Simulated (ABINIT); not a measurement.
# A GW chain in ABINIT: CdSe (F-43m), part 2 of 3

Aim: the G0W0 gap of CdSe (F-43m) on PBE, step by step.

ABINIT 10.8.3; PBE and many-body steps on it, plane waves. Known limits of the many-body steps: not at the basis limit; mesh may overstate the screening; no spin-orbit coupling; coarse k mesh.

So far. Step 2 (Ground state): The gap is direct, at Γ.

### 3. Bands along the symmetry lines

Level of this step: DFT, PBE, plane waves, norm-conserving pseudopotentials (ABINIT).

The cheap functional maps the bands first; the places of the edges decide which points the dearer methods must see.

Input file run.abi:

```
acell 3*1.0 Angstrom
rprim 
  -0.000000000000 3.025000000000 3.025000000000
  3.025000000000 0.000000000000 3.025000000000
  3.025000000000 3.025000000000 -0.000000000000
ntypat 2
znucl 48 34
natom 2
typat 1 2
xred 
  0.000000000000 0.000000000000 0.000000000000
  0.750000000000 0.750000000000 0.750000000000
pp_dirpath "pseudos"
pseudos "Cd.upf, Se.upf"
ecut 48
iscf -2
irdden 1
kptopt 0
nkpt 50
kpt 
  0.00000000 0.00000000 0.00000000
  -0.06250000 -0.06250000 0.00000000
  -0.12500000 -0.12500000 0.00000000
  -0.18750000 -0.18750000 0.00000000
  -0.25000000 -0.25000000 0.00000000
  -0.31250000 -0.31250000 0.00000000
  -0.37500000 -0.37500000 0.00000000
  -0.43750000 -0.43750000 0.00000000
  -0.50000000 -0.50000000 0.00000000
  -0.48437500 -0.48437500 0.03125000
  -0.46875000 -0.46875000 0.06250000
  -0.45312500 -0.45312500 0.09375000
  -0.43750000 -0.43750000 0.12500000
  -0.42187500 -0.42187500 0.15625000
  -0.40625000 -0.40625000 0.18750000
  -0.39062500 -0.39062500 0.21875000
  -0.37500000 -0.37500000 0.25000000
  -0.37500000 0.00000000 0.37500000
  -0.32812500 0.00000000 0.32812500
  -0.28125000 0.00000000 0.28125000
  -0.23437500 0.00000000 0.23437500
  -0.18750000 0.00000000 0.18750000
  -0.14062500 0.00000000 0.14062500
  -0.09375000 0.00000000 0.09375000
  -0.04687500 0.00000000 0.04687500
  0.00000000 0.00000000 0.00000000
  0.00000000 0.00000000 0.06250000
  0.00000000 0.00000000 0.12500000
  0.00000000 0.00000000 0.18750000
  0.00000000 0.00000000 0.25000000
  0.00000000 0.00000000 0.31250000
  0.00000000 0.00000000 0.37500000
  0.00000000 0.00000000 0.43750000
  -0.00000000 -0.00000000 0.50000000
  -0.06250000 -0.03125000 0.46875000
  -0.12500000 -0.06250000 0.43750000
  -0.18750000 -0.09375000 0.40625000
  -0.25000000 -0.12500000 0.37500000
  -0.31250000 -0.15625000 0.34375000
  -0.37500000 -0.18750000 0.31250000
  -0.43750000 -0.21875000 0.28125000
  -0.50000000 -0.25000000 0.25000000
  -0.50000000 -0.28125000 0.21875000
  -0.50000000 -0.31250000 0.18750000
  -0.50000000 -0.34375000 0.15625000
  -0.50000000 -0.37500000 0.12500000
  -0.50000000 -0.40625000 0.09375000
  -0.50000000 -0.43750000 0.06250000
  -0.50000000 -0.46875000 0.03125000
  -0.50000000 -0.50000000 0.00000000
istwfk *1
nband 29
nbdbuf 2
tolwfr 1e-08
nstep 40
prtwf 0
prtvol 0
indata_prefix "in"
outdata_prefix "out"
tmpdata_prefix "tmp"
```

Launch:

```console
OMP_NUM_THREADS=1 mpirun -n 4 abinit run.abi > log
```

Numbers of over 12 decimals in the logs are rounded to 6 here.

The log of the run:

```text
.Version 10.8.3 of ABINIT. v10.8.2 released Aug 2026.

 Symmetries : space group F-4 3 m (#216); Bravais cF (face-center cubic)
[... echo of the input left out ...]
== DATASET  1 ==================================================================
-   mpi_nproc: 4, omp_nthreads: 1 (-1 if OMP is not activated)

--- !DatasetInfo
iteration_state: {dtset: 1, }
dimensions: {natom: 2, nkpt: 50, mband: 29, nsppol: 1, nspinor: 1, nspden: 1, mpw: 5961, }
cutoff_energies: {ecut:  48.0, pawecutdg:  -1.0, }
electrons: {nelect:   4.40000000E+01, charge:   0.00000000E+00, occopt:   1.00000000E+00, tsmear:   1.00000000E-02, }

 Real(R)+Recip(G) space primitive vectors, cartesian coordinates (Bohr,Bohr^-1):
 R(1)=  0.0000000  5.7164215  5.7164215  G(1)= -0.0874673  0.0874673  0.0874673
 R(2)=  5.7164215  0.0000000  5.7164215  G(2)=  0.0874673 -0.0874673  0.0874673
 R(3)=  5.7164215  5.7164215  0.0000000  G(3)=  0.0874673  0.0874673 -0.0874673
 Unit cell volume ucvol=  3.7359644E+02 bohr^3
 Angles (23,13,12)=  6.00000000E+01  6.00000000E+01  6.00000000E+01 degrees

 getcut: wavevector=  0.0000  0.0000  0.0000  ngfft=  54  54  54
         ecut(hartree)=     48.000   => boxcut(ratio)=   2.14248

--- Pseudopotential description ------------------------------------------------
- Cd Generated using ONCVPSP code by D. R. Hamann
- 48.00000  20.00000  171031                  znucl, zion, pspdat
12 -101130 2 -1 1368                          pspcod,pspxc,lmax,lloc,mmax
     nproj     2     2     2
  pspatm : epsatm=   19.67729986
         --- l  ekb(1:nproj) -->
             0   19.509009    1.513170
             1   10.238708    1.182974
             2    0.797507    0.093141
 pspatm: atomic psp has been read  and splines computed

- Se Generated using ONCVPSP code by D. R. Hamann
- 34.00000  24.00000  171031                  znucl, zion, pspdat
12 -101130 2 -1 1214                          pspcod,pspxc,lmax,lloc,mmax
     nproj     2     2     2
  pspatm : epsatm=   25.39064422
         --- l  ekb(1:nproj) -->
[...]
pspatm: atomic psp has been read  and splines computed

--------------------------------------------------------------------------------

================================================================================
 prteigrs : about to open file out_EIG
 Non-SCF case, kpt    1 (  0.00000  0.00000  0.00000), residuals and eigenvalues=
  9.65E-09  2.82E-09  9.07E-09  9.11E-09  9.47E-09  4.56E-09  5.15E-09  7.93E-09
  4.30E-09  6.68E-09  4.94E-09  5.62E-09  5.05E-09  4.44E-09  1.41E-09  7.51E-09
  3.58E-09  4.95E-09  8.39E-09  4.75E-09  1.25E-09  3.04E-09  4.23E-09  3.91E-09
  1.72E-09  2.87E-09  4.30E-09  1.19E-06  1.01E-05
 -7.4242E+00 -5.1997E+00 -5.1997E+00 -5.1997E+00 -3.5526E+00 -2.1212E+00
 -2.1212E+00 -2.1212E+00 -1.5309E+00 -1.5309E+00 -1.5309E+00 -1.5308E+00
 -1.5308E+00 -2.8021E-01 -1.0771E-01 -1.0771E-01 -1.0771E-01 -9.3340E-02
[...]
3.50E-09  8.87E-09  2.54E-09  8.31E-08  5.13E-06
[...]
Non-SCF case, kpt    3 ( -0.12500 -0.12500  0.00000), residuals and eigenvalues=
[...]
Non-SCF case, kpt   49 ( -0.50000 -0.46875  0.03125), residuals and eigenvalues=
[...]
Non-SCF case, kpt   50 ( -0.50000 -0.50000  0.00000), residuals and eigenvalues=
[...]
-1.5308E+00 -2.6145E-01 -1.0053E-01 -9.7635E-02 -9.7635E-02 -9.1081E-02
 -7.9576E-02  3.3463E-02  1.1596E-01  1.1596E-01  3.0050E-01  3.2494E-01
[...]
--- !ResultsGS
iteration_state: {dtset: 1, }
comment   : Summary of ground state results
lattice_vectors:
- [ -0.0000000,   5.7164215,   5.7164215, ]
- [  5.7164215,   0.0000000,   5.7164215, ]
- [  5.7164215,   5.7164215,  -0.0000000, ]
lattice_lengths: [   8.08424,    8.08424,    8.08424, ]
lattice_angles: [ 60.000,  60.000,  60.000, ] # degrees, (23, 13, 12)
lattice_volume:   3.7359644E+02
convergence: {deltae:  0.000E+00, res2:  0.000E+00, residm:  9.992E-09, diffor:  0.000E+00, }
etotal    :  -5.13470223E+02
entropy   :   0.00000000E+00
fermie    :   1.85907650E-01
cartesian_stress_tensor: null
pressure_GPa: null
xred      :
- [  0.0000E+00,   0.0000E+00,   0.0000E+00, Cd]
- [  7.5000E-01,   7.5000E-01,   7.5000E-01, Se]
cartesian_forces: null
force_length_stats: {min: null, max: null, mean: null, }

 Integrated electronic density in atomic spheres:
 ------------------------------------------------
 Atom  Sphere_radius  Integrated_density
[...]
================================================================================

 ----iterations are completed or convergence reached----

 Mean square residual over all n,k,spin=   49.832E-10; max=  99.915E-10
 reduced coordinates (array xred) for    2 atoms
       0.000000000000      0.000000000000      0.000000000000
       0.750000000000      0.750000000000      0.750000000000

 cartesian coordinates (angstrom) at end:
    1      0.000000     0.000000     0.000000
    2      4.537500     4.537500     4.537500
 length scales=  1.889726125908  1.889726125908  1.889726125908 bohr
              =  1.000000000000  1.000000000000  1.000000000000 angstroms
 prteigrs : about to open file out_EIG
 Eigenvalues (hartree) for nkpt=  50  k points:
 kpt#   1, nband= 29, wtk=  1.00000, kpt=  0.0000  0.0000  0.0000 (reduced coord)
[...]
kpt#   2, nband= 29, wtk=  1.00000, kpt= -0.0625 -0.0625  0.0000 (reduced coord)
[...]
kpt#   3, nband= 29, wtk=  1.00000, kpt= -0.1250 -0.1250  0.0000 (reduced coord)
[...]
kpt#  49, nband= 29, wtk=  1.00000, kpt= -0.5000 -0.4687  0.0313 (reduced coord)
[...]
0.52092    0.55801    0.56575    0.64280    0.67685
 kpt#  50, nband= 29, wtk=  1.00000, kpt= -0.5000 -0.5000  0.0000 (reduced coord)
[...]
-1.53092   -1.53090   -1.53090   -1.53077   -1.53077   -0.26145   -0.10053   -0.09763
  -0.09763   -0.09108   -0.07958    0.03346    0.11596    0.11596    0.30050    0.32494
   0.52287    0.56518    0.56518    0.63979    0.68215

== END DATASET(S) ==============================================================
================================================================================

 -outvars: echo values of variables after computation  --------
            nband          29
             nkpt          50
          spgroup         216
 [... the other variables as echoed above ...]

 Calculation completed.
```

Wall time 41 s (4 MPI ranks of Intel Xeon Platinum 8488C (Sapphire Rapids), shared host); peak memory 0.45 GiB; 2.7 min of CPU time.

This step gave:

* gap: 0.6395 eV
* k of the valence top: 0, 0, 0
* k of the conduction bottom: 0, 0, 0
* least direct gap: 0.6395 eV

The gap is 0.639 eV, as in the run before at this level.

The electronic bands at the labelled points (eV, zero at the top of the highest filled band):

| point | band 19 | band 20 | band 21 | band 22 | band 23 | band 24 | band 25 | band 26 |
| --- | --- | --- | --- | --- | --- | --- | --- | --- |
| Γ | -7.60 | 0.00 | 0.00 | 0.00 | 0.64 | 5.95 | 5.95 | 5.95 |
| halfway | -7.57 | -2.59 | -1.06 | -1.06 | 3.34 | 4.22 | 7.69 | 7.69 |
| X | -7.22 | -4.15 | -1.90 | -1.90 | 3.12 | 3.78 | 9.17 | 10.32 |
| halfway | -7.19 | -4.13 | -2.19 | -1.81 | 3.39 | 4.16 | 8.82 | 9.66 |
| U | -7.13 | -4.09 | -2.59 | -1.56 | 3.72 | 5.20 | 8.30 | 8.65 |
| jump to K | -7.13 | -4.09 | -2.59 | -1.56 | 3.72 | 5.20 | 8.30 | 8.65 |
| halfway | -7.56 | -2.98 | -1.44 | -0.44 | 3.22 | 5.71 | 6.35 | 6.69 |
| Γ | -7.60 | 0.00 | 0.00 | 0.00 | 0.64 | 5.95 | 5.95 | 5.95 |
| halfway | -7.60 | -2.70 | -0.41 | -0.41 | 2.33 | 5.99 | 6.48 | 6.48 |
| L | -7.29 | -4.48 | -0.77 | -0.77 | 2.42 | 6.46 | 6.46 | 7.45 |
| halfway | -7.20 | -4.22 | -2.03 | -1.26 | 3.91 | 5.45 | 6.88 | 8.06 |
| W | -7.09 | -4.06 | -2.29 | -2.27 | 5.11 | 5.22 | 6.51 | 7.61 |
| halfway | -7.15 | -4.11 | -2.10 | -2.10 | 3.86 | 4.35 | 8.45 | 8.47 |
| X | -7.22 | -4.15 | -1.90 | -1.90 | 3.12 | 3.78 | 9.17 | 10.32 |

### 4. Empty states on the mesh, 4×4×4 mesh, 69 bands

The sums over transitions need many empty states on a uniform mesh; this step solves for them.

Input file run.abi:

```
acell 3*1.0 Angstrom
rprim 
  -0.000000000000 3.025000000000 3.025000000000
  3.025000000000 0.000000000000 3.025000000000
  3.025000000000 3.025000000000 -0.000000000000
ntypat 2
znucl 48 34
natom 2
typat 1 2
xred 
  0.000000000000 0.000000000000 0.000000000000
  0.750000000000 0.750000000000 0.750000000000
pp_dirpath "pseudos"
pseudos "Cd.upf, Se.upf"
ecut 48
ngkpt 4 4 4
nshiftk 1
shiftk 0 0 0
kptopt 1
chksymbreak 0
iscf -2
irdden 1
istwfk *1
nband 69
nbdbuf 6
tolwfr 1e-09
nstep 60
prtvol 0
indata_prefix "in"
outdata_prefix "out"
tmpdata_prefix "tmp"
```

The log of the run:

```text
.Version 10.8.3 of ABINIT. v10.8.2 released Aug 2026.

 Symmetries : space group F-4 3 m (#216); Bravais cF (face-center cubic)
[... echo of the input left out ...]
== DATASET  1 ==================================================================
-   mpi_nproc: 4, omp_nthreads: 1 (-1 if OMP is not activated)

--- !DatasetInfo
iteration_state: {dtset: 1, }
dimensions: {natom: 2, nkpt: 8, mband: 69, nsppol: 1, nspinor: 1, nspden: 1, mpw: 5961, }
cutoff_energies: {ecut:  48.0, pawecutdg:  -1.0, }
electrons: {nelect:   4.40000000E+01, charge:   0.00000000E+00, occopt:   1.00000000E+00, tsmear:   1.00000000E-02, }

 Real(R)+Recip(G) space primitive vectors, cartesian coordinates (Bohr,Bohr^-1):
 R(1)=  0.0000000  5.7164215  5.7164215  G(1)= -0.0874673  0.0874673  0.0874673
 R(2)=  5.7164215  0.0000000  5.7164215  G(2)=  0.0874673 -0.0874673  0.0874673
 R(3)=  5.7164215  5.7164215  0.0000000  G(3)=  0.0874673  0.0874673 -0.0874673
 Unit cell volume ucvol=  3.7359644E+02 bohr^3
 Angles (23,13,12)=  6.00000000E+01  6.00000000E+01  6.00000000E+01 degrees

 getcut: wavevector=  0.0000  0.0000  0.0000  ngfft=  54  54  54
         ecut(hartree)=     48.000   => boxcut(ratio)=   2.14248

--- Pseudopotential description ------------------------------------------------
- Cd Generated using ONCVPSP code by D. R. Hamann
- 48.00000  20.00000  171031                  znucl, zion, pspdat
12 -101130 2 -1 1368                          pspcod,pspxc,lmax,lloc,mmax
     nproj     2     2     2
  pspatm : epsatm=   19.67729986
         --- l  ekb(1:nproj) -->
             0   19.509009    1.513170
             1   10.238708    1.182974
             2    0.797507    0.093141
 pspatm: atomic psp has been read  and splines computed

- Se Generated using ONCVPSP code by D. R. Hamann
- 34.00000  24.00000  171031                  znucl, zion, pspdat
12 -101130 2 -1 1214                          pspcod,pspxc,lmax,lloc,mmax
     nproj     2     2     2
  pspatm : epsatm=   25.39064422
         --- l  ekb(1:nproj) -->
[...]
pspatm: atomic psp has been read  and splines computed

--------------------------------------------------------------------------------

================================================================================
 prteigrs : about to open file out_EIG
 Non-SCF case, kpt    1 (  0.00000  0.00000  0.00000), residuals and eigenvalues=
  8.30E-10  6.16E-10  6.26E-10  6.90E-10  2.59E-10  4.19E-10  8.46E-10  5.58E-10
  3.57E-10  8.03E-10  6.26E-10  3.52E-10  2.41E-10  9.20E-11  2.46E-10  4.97E-10
  1.71E-10  3.92E-10  8.14E-10  5.96E-10  2.41E-10  6.55E-10  1.05E-10  6.83E-10
[...]
5.67E-10  3.08E-10  1.47E-08  1.79E-05  1.81E-04
 -7.4242E+00 -5.1997E+00 -5.1997E+00 -5.1997E+00 -3.5526E+00 -2.1212E+00
 -2.1212E+00 -2.1212E+00 -1.5309E+00 -1.5309E+00 -1.5309E+00 -1.5308E+00
 -1.5308E+00 -2.8021E-01 -1.0771E-01 -1.0771E-01 -1.0771E-01 -9.3340E-02
[...]
1.5374E+00  1.5374E+00  1.5374E+00  1.6167E+00  1.6167E+00  1.6167E+00
  1.6169E+00  1.6169E+00  1.6169E+00  1.6541E+00  1.6541E+00  1.6541E+00
[...]
prteigrs : prtvol=0 or 1, do not print more k-points.

--- !ResultsGS
iteration_state: {dtset: 1, }
comment   : Summary of ground state results
lattice_vectors:
- [ -0.0000000,   5.7164215,   5.7164215, ]
- [  5.7164215,   0.0000000,   5.7164215, ]
- [  5.7164215,   5.7164215,  -0.0000000, ]
lattice_lengths: [   8.08424,    8.08424,    8.08424, ]
lattice_angles: [ 60.000,  60.000,  60.000, ] # degrees, (23, 13, 12)
lattice_volume:   3.7359644E+02
convergence: {deltae:  0.000E+00, res2:  0.000E+00, residm:  9.994E-10, diffor:  0.000E+00, }
etotal    :  -5.13470223E+02
entropy   :   0.00000000E+00
fermie    :   1.85907650E-01
cartesian_stress_tensor: null
pressure_GPa: null
xred      :
- [  0.0000E+00,   0.0000E+00,   0.0000E+00, Cd]
- [  7.5000E-01,   7.5000E-01,   7.5000E-01, Se]
cartesian_forces: null
force_length_stats: {min: null, max: null, mean: null, }

 Integrated electronic density in atomic spheres:
 ------------------------------------------------
 Atom  Sphere_radius  Integrated_density
[...]
================================================================================

 ----iterations are completed or convergence reached----

 Mean square residual over all n,k,spin=   46.256E-11; max=  99.941E-11
 reduced coordinates (array xred) for    2 atoms
       0.000000000000      0.000000000000      0.000000000000
       0.750000000000      0.750000000000      0.750000000000

 cartesian coordinates (angstrom) at end:
    1      0.000000     0.000000     0.000000
    2      4.537500     4.537500     4.537500
 length scales=  1.889726125908  1.889726125908  1.889726125908 bohr
              =  1.000000000000  1.000000000000  1.000000000000 angstroms
 prteigrs : about to open file out_EIG
 Eigenvalues (hartree) for nkpt=   8  k points:
 kpt#   1, nband= 69, wtk=  0.01563, kpt=  0.0000  0.0000  0.0000 (reduced coord)
[...]
1.44020    1.49125    1.49125    1.53156    1.53156    1.53156    1.53735    1.53735
   1.53735    1.61669    1.61669    1.61669    1.61685    1.61685    1.61685    1.65414
   1.65414    1.65414    1.71671    1.79578    1.79644
 prteigrs : prtvol=0 or 1, do not print more k-points.

== END DATASET(S) ==============================================================
================================================================================

 -outvars: echo values of variables after computation  --------
            nband          69
             nkpt           8
          spgroup         216
 [... the other variables as echoed above ...]

 Calculation completed.
```

It took 22 s on 4 MPI ranks; peak memory 0.38 GiB.

This step gave:

```yaml
gap: 0.6395 eV
k_of_the_valence_top: 0, 0, 0
k_of_the_conduction_bottom: 0, 0, 0
least_direct_gap: 0.6395 eV
k_points_computed: 8
lowest_point_of_the_top_converged_band_above_the_valence_top: 38.94 eV
```

On this mesh the gap is 0.639 eV.

### 5. Screening, 4×4×4 mesh, 63 bands, screening to 108.8 eV

The RPA dielectric matrix is built and inverted for each q.

This step: RPA screening on PBE, plane waves, norm-conserving pseudopotentials.

run.abi, as its differences from that of step 4:

```diff
@@ -20,10 +20,11 @@
 chksymbreak 0
-iscf -2
-irdden 1
 istwfk *1
-nband 69
-nbdbuf 6
-tolwfr 1e-09
-nstep 60
-prtvol 0
+occopt 1
+irdwfk 1
+optdriver 3
+nband 63
+ecuteps 4
+inclvkb 2
+awtr 1
+symchi 1
 indata_prefix "in"
```

The log of the run:

```text
.Version 10.8.3 of ABINIT. v10.8.2 released Aug 2026.

 Symmetries : space group F-4 3 m (#216); Bravais cF (face-center cubic)
[... echo of the input left out ...]
== DATASET  1 ==================================================================
-   mpi_nproc: 4, omp_nthreads: 1 (-1 if OMP is not activated)

--- !DatasetInfo
iteration_state: {dtset: 1, }
dimensions: {natom: 2, nkpt: 8, mband: 63, nsppol: 1, nspinor: 1, nspden: 1, mpw: 5961, }
cutoff_energies: {ecut:  48.0, pawecutdg:  -1.0, }
electrons: {nelect:   4.40000000E+01, charge:   0.00000000E+00, occopt:   1.00000000E+00, tsmear:   1.00000000E-02, }

 SCREENING: Calculation of the susceptibility and dielectric matrices

 Based on a program developped by R.W. Godby, V. Olevano, G. Onida, and L. Reining.
 Incorporated in ABINIT by V. Olevano, G.-M. Rignanese, and M. Torrent.
.Using double precision arithmetic ; gwpc =  8

[... cell and pseudopotentials left out ...]
--------------------------------------------------------------------------------

 ==== K-mesh for the wavefunctions ====
 Number of points in the irreducible wedge :     8
[... list of points left out ...]
 Together with 24 symmetry operations and time-reversal symmetry
 yields    64 points in the full Brillouin Zone.

 ==== Q-mesh for the screening function ====
 Number of points in the irreducible wedge :     8
[... list of points left out ...]
 Together with 24 symmetry operations and time-reversal symmetry
 yields    64 points in the full Brillouin Zone.

 setmesh: FFT mesh size selected  =    36x   36x   36
          total number of points  =        46656

 vcoul_init : cutoff-mode = AUXILIARY_FUNCTION
 q-points for optical limit:   1
     1)      0.000010    0.000020    0.000030

- screening: taking advantage of time-reversal symmetry
- Maximum band index for partially occupied states nbvw = 22
- Remaining bands to be divided among processors   nbcw = 41
- Number of bands treated by each node ~10

 Number of electrons calculated from density =   44.0000; Expected =   44.0000
 average of density, n =  0.117774
 r_s =    1.2656
 omega_plasma =   33.1040 [eV]

 calculating chi0 at frequencies [eV] :
  1    0.000000E+00    0.000000E+00
  2    0.000000E+00    3.310401E+01

--------------------------------------------------------------------------------
  q-point number  1        q = ( 0.000000, 0.000000, 0.000000) [r.l.u.]
--------------------------------------------------------------------------------
[... chi0 elements left out ...]
 For q-point:  0.000010 0.000020 0.000030
  dielectric constant =  36.7959
  dielectric constant without local fields =  38.2853

  Average fulfillment of the sum rule on Im[epsilon] for q-point    1 :     27.24  [%]
[... wings left out ...]
  q-point number  2        q = ( 0.250000, 0.000000, 0.000000) [r.l.u.]
--------------------------------------------------------------------------------
[... chi0 elements left out ...]
  Average fulfillment of the sum rule on Im[epsilon] for q-point    2 :     36.67  [%]

 [... 6 further q-points ...]
```

Elapsed: 35 s, on 4 MPI ranks; peak memory 1.2 GiB; 2.3 min of CPU time.

This step gave:

| Property | Result |
| --- | --- |
| ε∞ with local fields, on this mesh, along the program's q direction | 36.80 |
| the same without local fields | 38.29 |
| plasma frequency | 33.10 eV |
| plane waves in the screening matrix | 137 |

Local fields lower ε∞ by 4 %.

[end of part 2 of 3]

[Paths, hosts, dates, memory and timing lines, banners, echoed tables and standing remarks are left out of the program output.]

[Logs are printed without paths, hosts, clocks, repeated set-up lines and the standing remarks that a program may print on its own settings, such as how far it seeks lower states.]

[Runs of the session that timed out or met a known fault of the program may be left out.]

[Hosts, paths, dates, database ids (printed as entryN), source tags and the programs' standing remarks are cut or masked in the printed files.]

[G0W0 gaps are taken among the corrected bands and points alone; a level outside them can change the order at an edge.]

[Where the unnamed code stands beside ABINIT at settings called matched, ABINIT's density can come from a denser mesh and the files from another edition; pairs whose starting gaps differed by over 0.03 eV were left out, so agreement reads better than it is.]
